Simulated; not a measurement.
# KCo2As2 (I4/mmm): electron–phonon coupling and resistivity

How good a conductor is KCo2As2 (I4/mmm) when only phonons scatter, and how much computing does the answer need?

Method: DFT PBEsol, scalar-relativistic, plane waves, PAW.

**What experiment says.**

“KCo2As2: A New Portal for the Physics of High-Purity Metals” (2022, arxiv:2201.10325) reports for KCo2As2, by heat capacity (KAs self-flux crystal): Sommerfeld coefficient γ (from linear fit of Cp/T against T^2, T up to 5 K) 6.9 ± 0.1 mJ/(mol K²).

## Step 1: The structure

It takes space group I4/mmm (No. 139, tetragonal). Conventional cell: a = 3.740 Å, b = 3.740 Å, c = 13.640 Å, α = 90.00°, β = 90.00°, γ = 90.00°. Nearest to K lie 8 As at 3.37 Å and 4 K at 3.74 Å. Nearest to Co lie 4 As at 2.29 Å. Nearest to As lie 4 Co at 2.29 Å and 4 K at 3.37 Å. Farther neighbours are not listed.

## Step 2: Relaxing cell and atoms

Lattice constant and positions set the bands and the force constants, so the cell is relaxed first.

Input file input.yaml:

```yaml
crystal:
  lattice:
    - [-1.8699690938, 1.8699690938, 6.8199068568]
    - [1.8699690938, -1.8699690938, 6.8199068568]
    - [1.8699690938, 1.8699690938, -6.8199068568]
  atoms:
    - { symbol: K, position: [0.0, 0.0, 0.0] }
    - { symbol: Co, position: [0.75, 0.25, 0.5] }
    - { symbol: Co, position: [0.25, 0.75, 0.5] }
    - { symbol: As, position: [0.34654986, 0.34654986, 0.0] }
    - { symbol: As, position: [0.65345014, 0.65345014, 0.0] }
kpoints:
  mp_grid: { grid: [10, 10, 10] }
hamiltonian:
  xc: pbesol
scf:
  occupations: { method: gaussian, width: 0.1 }
output:
  forces: true
  stress: true
  eigenvalues: true
relax:
  adjacent_minimum: "off"
  f_tol: 0.005
  max_steps: 80
  cell: { stress_tol: 0.05 }
```

The run is started by

```console
$ dft run input.yaml --threads 16 --pin off --max-ram 61440MiB --backend cuda --events-out ev --progress --plain --runs-dir out
```

Numbers of over 12 decimals in the logs are rounded to 6 here.

The log of the run:

```text
basis.fft_grid_basis auto: the FFT boxes are laid along the combinations [[1, 0, 1], [0, 1, 1], [0, 0, 1]] of the cell's own vectors, 3.740, 3.740 and 7.315 Å long. The dense box has 25×25×50 points. Along the cell's own vectors, as sized, it would have 50×50×50, 4.00 times as many. Of the 16 symmetry operations that the crystal satisfies within crystal.symmetry.tolerance (time reversal apart; of a slab, those that k [...]
Engine: dft, aarch64-unknown-linux-gnu
Pseudopotentials: kind: paw
Pseudopotential: K, paw, valence charge 9, recommended cutoff 420 eV (normal), K.paw
Pseudopotential: Co, paw, valence charge 17, recommended cutoff 420 eV (normal), Co.paw
Pseudopotential: As, paw, valence charge 15, recommended cutoff 420 eV (normal), As.paw
Functional definition: PBEsol
  exchange = pbesol_x
  correlation = pbesol_c
[...]
Crystal: 5 atoms, lattice volume = 95.391 Å³
Basis set: ecut = 420 eV, 1875 PW (Γ), FFT grids on a1+a3, a2+a3, a3, exchange–correlation on 50×50×100 points (8 copies of the dense FFT grid, shifted against one another)
Bands: 44, of which v1, the nominal top of the filled ones, is band 37 counted from 1 (36 counted from 0)
Symmetry: 16 space group operations
Space group: I4/mmm (ITA 139), of the structure as read, at distance tolerance 4.6e-5 Å
k-points: 102 of 1000
Non-local potential: K, projectors of the file, l = 0: 3, l = 1: 2, l = 2: 2
Non-local potential: Co, projectors of the file, l = 0: 3, l = 1: 2, l = 2: 3, l = 3: 1
Non-local potential: As, projectors of the file, l = 0: 2, l = 1: 2, l = 2: 3, l = 3: 1
PAW form: soft (Blöchl's): semilocal exchange-correlation on the pseudo side does not see the compensation charge
PAW frozen core: K, regenerated for the run's functional, and the local potential with it (the file was generated under x = pbe(κ = 0.804, μ = 0.219515), c = pbe(β = 0.066725))
PAW frozen core: Co, regenerated for the run's functional, and the local potential with it (the file was generated under x = pbe(κ = 0.804, μ = 0.219515), c = pbe(β = 0.066725))
PAW frozen core: As, regenerated for the run's functional, and the local potential with it (the file was generated under x = pbe(κ = 0.804, μ = 0.219515), c = pbe(β = 0.066725))
PAW one-centre angular grid: K, 110 points (default); XC on 64 Gauss nodes
PAW one-centre angular grid: Co, 590 points (default); XC on 64 Gauss nodes
PAW one-centre angular grid: As, 590 points (default); XC on 64 Gauss nodes
Initial density: superposition of atomic densities (neutral atoms: chi_scale 0, normalization atom), corrected by the library's trained network
Initial wavefunctions: pseudopotential atomic-orbital guess
[...]
Functional: x = pbesol(κ = 0.804, μ = 0.123457), c = pbesol(β = 0.046)
SCF iter   1: F=—  HF=-21330.139397 eV  |F-HF|=—  |Δ(HF+E_count)|=         —  Δρ=1.68e-2  dr2=1.80e-1  ethr=1.77e-3  ⟨swp⟩=7.5  Hψ=16956  notcnv=0
preconditioner: auto → LDOS  [metal: Δε(μ)=0.008 eV  Ē_g=8.752 eV  σ=0.100 eV  W_gap=0.04  n_scr=32 (ndim 8)  ℏωp=22.5 eV  f_vac=0.063  D(μ)=2.16/eV (n_scr^D=12)  β→1.0]
SCF iter   2: F=—  HF=-21330.174326 eV  |F-HF|=—  |Δ(HF+E_count)|=   3.49e-2  Δρ=2.56e-2  dr2=3.57e-1  ethr=2.47e-4  ⟨swp⟩=2.1  Hψ=9774  notcnv=0  defer=24
[...]
SCF iter   8: F=-21330.119672 eV  HF=-21330.119672 eV  |F-HF|=8.75e-8  |Δ(HF+E_count)|=   1.28e-9  Δρ=1.12e-5  dr2=9.98e-8  ethr=1.37e-10  ⟨swp⟩=6.0  Hψ=15682  notcnv=0
SCF 1 converged in 8 iterations: F = -21330.119672 eV  dr2 = 9.98e-8
  greatest PAW one-centre occupation: 1.001 electrons in one spin orbital (limit 2), on the Co atom at site 2 (counted from 0), in its partial waves of l = 1
relax step   1: F+E_penalty+E_count = -21330.11967158 eV  Δ(F+E_penalty+E_count) = +0.000e0 eV  max|allowed force component| = 9.235e-3 eV/Å  Δτ_max = 0.0000 Å  P = -1.237 GPa  Ω = 95.391 Å³  (8 SCF iters, dr2 threshold 1.00e-7 eV, accepted)
[...]
SCF 2 converged in 7 iterations: F = -21330.128712 eV  dr2 = 1.97e-8
relax step   2: F+E_penalty+E_count = -21330.12871163 eV  Δ(F+E_penalty+E_count) = -9.040e-3 eV  max|allowed force component| = 2.234e-2 eV/Å  Δτ_max = 0.0185 Å  P = -0.444 GPa  Ω = 93.714 Å³  energy of the carried Pulay correction = +5.477e-4 eV  (7 SCF iters, dr2 threshold 5.00e-7 eV, accepted)
[...]
SCF 3 converged in 6 iterations: F = -21330.129757 eV  dr2 = 3.21e-7
relax step   3: F+E_penalty+E_count = -21330.12975736 eV  Δ(F+E_penalty+E_count) = -1.046e-3 eV  max|allowed force component| = 2.448e-3 eV/Å  Δτ_max = 0.0057 Å  P = +0.019 GPa  Ω = 93.003 Å³  energy of the carried Pulay correction = +7.825e-4 eV  (6 SCF iters, dr2 threshold 5.00e-7 eV, accepted)
[...]
SCF 4 converged in 8 iterations: F = -21330.129078 eV  dr2 = 4.16e-12
relax step   4: F+E_penalty+E_count = -21330.12907804 eV  Δ(F+E_penalty+E_count) = +6.793e-4 eV  max|allowed force component| = 2.305e-3 eV/Å  Δτ_max = 0.0000 Å  P = +0.008 GPa  Ω = 93.003 Å³  stress off target by 2.38e-2 GPa  SCF on the basis re-selected at this cell (its energy is not comparable with the rows above)  (8 SCF iters)
basis re-selected at this cell: Δ(F+E_penalty+E_count) = +6.793e-4 eV, ΔP = -0.011 GPa vs the last step (what re-selecting the basis moved, of the pressure what is left beyond the Pulay correction that the steps carried, after the strain that the cell walked since its last selection, with what the two solves' SCF thresholds leave and, on support functions, any second-order correction that the steps lacked; it is no m [...]
SCF converged after 8 iterations
Free energy (F): -21330.129078 eV
Harris-Foulkes:  -21330.129078 eV  (|F-HF|=0.00e0)
Internal energy: -21330.118904 eV  (E = F + TS)
E sigma→0 (E₀):  -21330.123991 eV
Entropy (-TS):   -0.010174 eV (-2.035 meV/atom)
Fermi energy:    11.164467 eV
--- Per-component energies (eV) ---
  E_band       = -1237.841268
  E_kinetic    = 1376.741690
  E_local      = -14875.468689  (includes V_loc(G=0)·N_el)
  E_nonlocal   = -404.238780
  E_hartree    = 6975.850848
  E_xc         = -608.581359
  E_vxc        = -734.255063  (∫ρ·V_xc dr)
  E_paw        = -7318.936680  (= ΣΔE_a)
  E_vpaw       = -552.321994  (= ΣTr[D̂ρ^β])
  E_aug_tail   = 0.000155  (compensation charges beyond the density's cutoff)
  E_ewald      = -6477.903669
  E_core_change = 2.417581  (= ΣΔE_core)
  E_smearing   = -0.010174  (= −TS)
  E_closure    = -0.000000  (closes the sum)
  Σ components = -21330.129078   (vs F -21330.129078, Δ=0.00e0)
--- Forces (eV/Å), atoms counted from 1 ---
  atom   1  K     -0.00000000     0.00000000    -0.00000000
  atom   2  Co    -0.00000000     0.00000000     0.00000000
  atom   3  Co    -0.00000000     0.00000000    -0.00000000
  atom   4  As     0.00000000     0.00000000    -0.00230547
  atom   5  As    -0.00000000    -0.00000000     0.00230547
  max |Σ_I F_I| component: 1.39e-17 eV/Å
--- Stress (GPa, compression-positive) ---
        0.023756       0.000000      -0.000000
        0.000000       0.023756       0.000000
       -0.000000       0.000000      -0.023831
  P = ⅓ Tr σ = 0.0079 GPa (0.079 kbar)
--- Band table (eV; the first three rows and the last of 102) ---
  k-point 0: bands = [... 33 lower, 10.3501, 10.7817, 10.7817, 10.9891, 12.9530, 13.8649, 13.8649, 14.3795, ... 3 higher]
  k-point 1: bands = [... 33 lower, 10.2454, 10.3377, 10.4579, 11.2919, 12.9246, 12.9468, 13.0250, 15.3695, ... 3 higher]
  k-point 2: bands = [... 33 lower, 9.8581, 10.0032, 10.0113, 11.4243, 11.9415, 12.3778, 12.7225, 16.1927, ... 3 higher]
  k-point 101: bands = [... 33 lower, 10.5630, 10.6418, 10.8258, 10.8258, 10.9891, 13.7735, 13.7735, 14.6005, ... 3 higher]
--- Relaxed structure (3 steps of the walk, 3 accepted, 1 SCFs on fresh bases) ---
  F+E_penalty+E_count = -21330.12907804 eV   max|allowed force component| = 2.305e-3 eV/Å   (the final SCF, on the basis selected at the relaxed cell)
  cell:  # Å, volume = 93.0035 Å³
    - [-1.856411, 1.856411, 6.746693]
    - [1.856411, -1.856411, 6.746693]
    - [1.856411, 1.856411, -6.746693]
  atoms:
    - { symbol: K, position: [0, 0, 0] }
    - { symbol: Co, position: [0.75, 0.250000, 0.5] }
    - { symbol: Co, position: [0.250000, 0.75, 0.5] }
    - { symbol: As, position: [0.348320, 0.348320, 0] }
    - { symbol: As, position: [0.651680, 0.651680, 0] }
```

It took 4.4 s on 1 × NVIDIA GB200 with 16 threads of Arm Neoverse V2, shared host; peak memory 1.2 GiB; 14 s of CPU time.

This run has no spin polarisation, although Co can carry a moment.

Relaxation path:

```csv
step,energy less that of the first step (eV),largest force component (eV/Å),pressure (GPa),volume (Å³)
1,0.0000,0.0092,-1.24,95.39
2,-0.0090,0.0223,-0.44,93.71
3,-0.0101,0.0024,0.02,93.00
4*,-0.0094,0.0023,0.01,93.00
```

Relaxation steps marked * repeat the geometry before them on a plane-wave basis chosen anew for their cell, so energy and pressure can jump there.

The run keeps the 16 symmetry operations that it works with, so distortions that break them were not tested.

```csv
"conventional cell, symmetrised",before,after,change
a (Å),3.740,3.713,-0.7 %
b (Å),3.740,3.713,-0.7 %
c (Å),13.640,13.493,-1.1 %
volume (Å³/atom),19.08,18.60,-2.5 %
```

The atoms that moved most (Å, as changes of fractional coordinates times the final cell):

```csv
atom,dx,dy,dz,length
As4,0.000,0.000,0.024,0.024
As5,0.000,0.000,-0.024,0.024
```

This step gave:

```
pressure          : 0.007893 GPa
volume per atom   : 18.60 Å³
metallic on mesh  : yes
gap on the k-mesh : 0 eV
```

The largest force is now 0.0023 eV/Å and the largest stress component 0.024 GPa.

## Step 3: Relaxing tightly for phonons

Phonons are second derivatives about the minimum, so the remaining forces must be small: the thresholds are tightened.

Input file input.yaml:

```yaml
crystal:
  lattice:
    - [-1.8564108678, 1.8564108678, 6.7466928813]
    - [1.8564108678, -1.8564108678, 6.7466928813]
    - [1.8564108678, 1.8564108678, -6.7466928813]
  atoms:
    - { symbol: K, position: [0.0, 0.0, 0.0] }
    - { symbol: Co, position: [0.75, 0.25, 0.5] }
    - { symbol: Co, position: [0.25, 0.75, 0.5] }
    - { symbol: As, position: [0.3483195372, 0.3483195372, 0.0] }
    - { symbol: As, position: [0.6516804628, 0.6516804628, 0.0] }
kpoints:
  mp_grid: { grid: [12, 12, 12] }
hamiltonian:
  xc: pbesol
scf:
  occupations: { method: methfessel_paxton, width: 0.2 }
output:
  forces: true
  stress: true
  eigenvalues: true
relax:
  adjacent_minimum: "off"
  f_tol: 0.001
  max_steps: 60
  cell: { stress_tol: 0.01 }
```

The log of the run:

```text
[the first part of the log is left out]
  E_core_change = 2.417581  (= ΣΔE_core)
  E_smearing   = 0.005996  (= −TS)
  E_closure    = -0.000000  (closes the sum)
  Σ components = -21330.119572   (vs F -21330.119572, Δ=0.00e0)
--- Forces (eV/Å), atoms counted from 1 ---
  atom   1  K     -0.00000000     0.00000000    -0.00000000
  atom   2  Co    -0.00000000     0.00000000     0.00000000
  atom   3  Co     0.00000000     0.00000000     0.00000000
  atom   4  As    -0.00000000     0.00000000     0.00032644
[...]
P = ⅓ Tr σ = -0.0000 GPa (-0.000 kbar)
--- Band table (eV; the first three rows and the last of 163) ---
[...]
--- Relaxed structure (3 steps of the walk, 3 accepted, 1 SCFs on fresh bases) ---
[...]
cell:  # Å, volume = 93.0044 Å³
    - [-1.856806, 1.856806, 6.743884]
    - [1.856806, -1.856806, 6.743884]
    - [1.856806, 1.856806, -6.743884]
  atoms:
    - { symbol: K, position: [0, 0, 0] }
    - { symbol: Co, position: [0.75, 0.250000, 0.5] }
    - { symbol: Co, position: [0.250000, 0.75, 0.5] }
    - { symbol: As, position: [0.348300, 0.348300, 0] }
    - { symbol: As, position: [0.651700, 0.651700, 0] }
```

It took 4.7 s on 1 × NVIDIA GB200 with 16 threads; peak memory 1.2 GiB.

Little changed from the start: no atom moved by 0.005 Å and no cell edge by 0.1 %.

This step gave:

| Property | Result |
| --- | --- |
| pressure | -5.97e-6 GPa |

The largest force is now 3.3e-4 eV/Å and the largest stress component 4.1e-4 GPa, small enough for phonons.

[end of part 1 of 3]

[Logs are printed without paths, hosts, clocks, repeated set-up lines and the standing remarks that a program may print on its own settings, such as how far it seeks lower states.]

[Hosts, paths, dates, database ids (printed as entryN), source tags and the programs' standing remarks are cut or masked in the printed files.]
